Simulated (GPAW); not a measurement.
Planning a run of GPAW 26.7.0 on TlBr (Pm-3m). The input:

```python
import json
import numpy as np
from gpaw.mpi import world
from gpaw.response.g0w0 import G0W0

gw = G0W0('full.gpw',
    filename='gw',
    kpts=[0, 4],
    bands=(8, 12),
    ecut=105,
    nbands=154,
    integrate_gamma='WS',
    ppa=True,
    xc='rALDA',
    fxc_mode='GWG')
gw.calculate()
res = {mode: {k: v for k, v in r.items() if k != 'sigma_eskwn'}
       for mode, r in gw.all_results.items()}

if world.rank == 0:
    with open('result.json', 'w') as f:
        json.dump(res, f, default=lambda x: x.tolist())
```

```sh
mpirun -n 8 gpaw python run.py
```

The stored states that it reads are on a 4×4×4 mesh. The structure is cubic, space group Pm-3m (No. 221). Conventional cell: a = 3.980 Å, b = 3.980 Å, c = 3.980 Å, α = 90.00°, β = 90.00°, γ = 90.00°. Nearest to Tl lie 8 Br at 3.45 Å. Br has 8 Tl at 3.45 Å nearest. Farther neighbours and most contacts between anions are not listed.

Q: How long will it take on 8 MPI ranks of Arm Neoverse V2, shared host, and how much memory?

It took 51 s; on shared hardware allow 26 s to 1.7 min. Peak host memory was 4.5 GiB.

The screening grows as filled bands × empty bands × pairs of k points, times the square of the screening basis for the matrix.

[Paths, hosts, dates, memory and timing lines, banners, echoed tables and standing remarks are left out of the program output.]

[Logs are printed without paths, hosts, clocks, repeated set-up lines and the standing remarks that a program may print on its own settings, such as how far it seeks lower states.]

[Runs of the session that timed out or met a known fault of the program may be left out.]

[Hosts, paths, dates, database ids (printed as entryN), source tags and the programs' standing remarks are cut or masked in the printed files.]
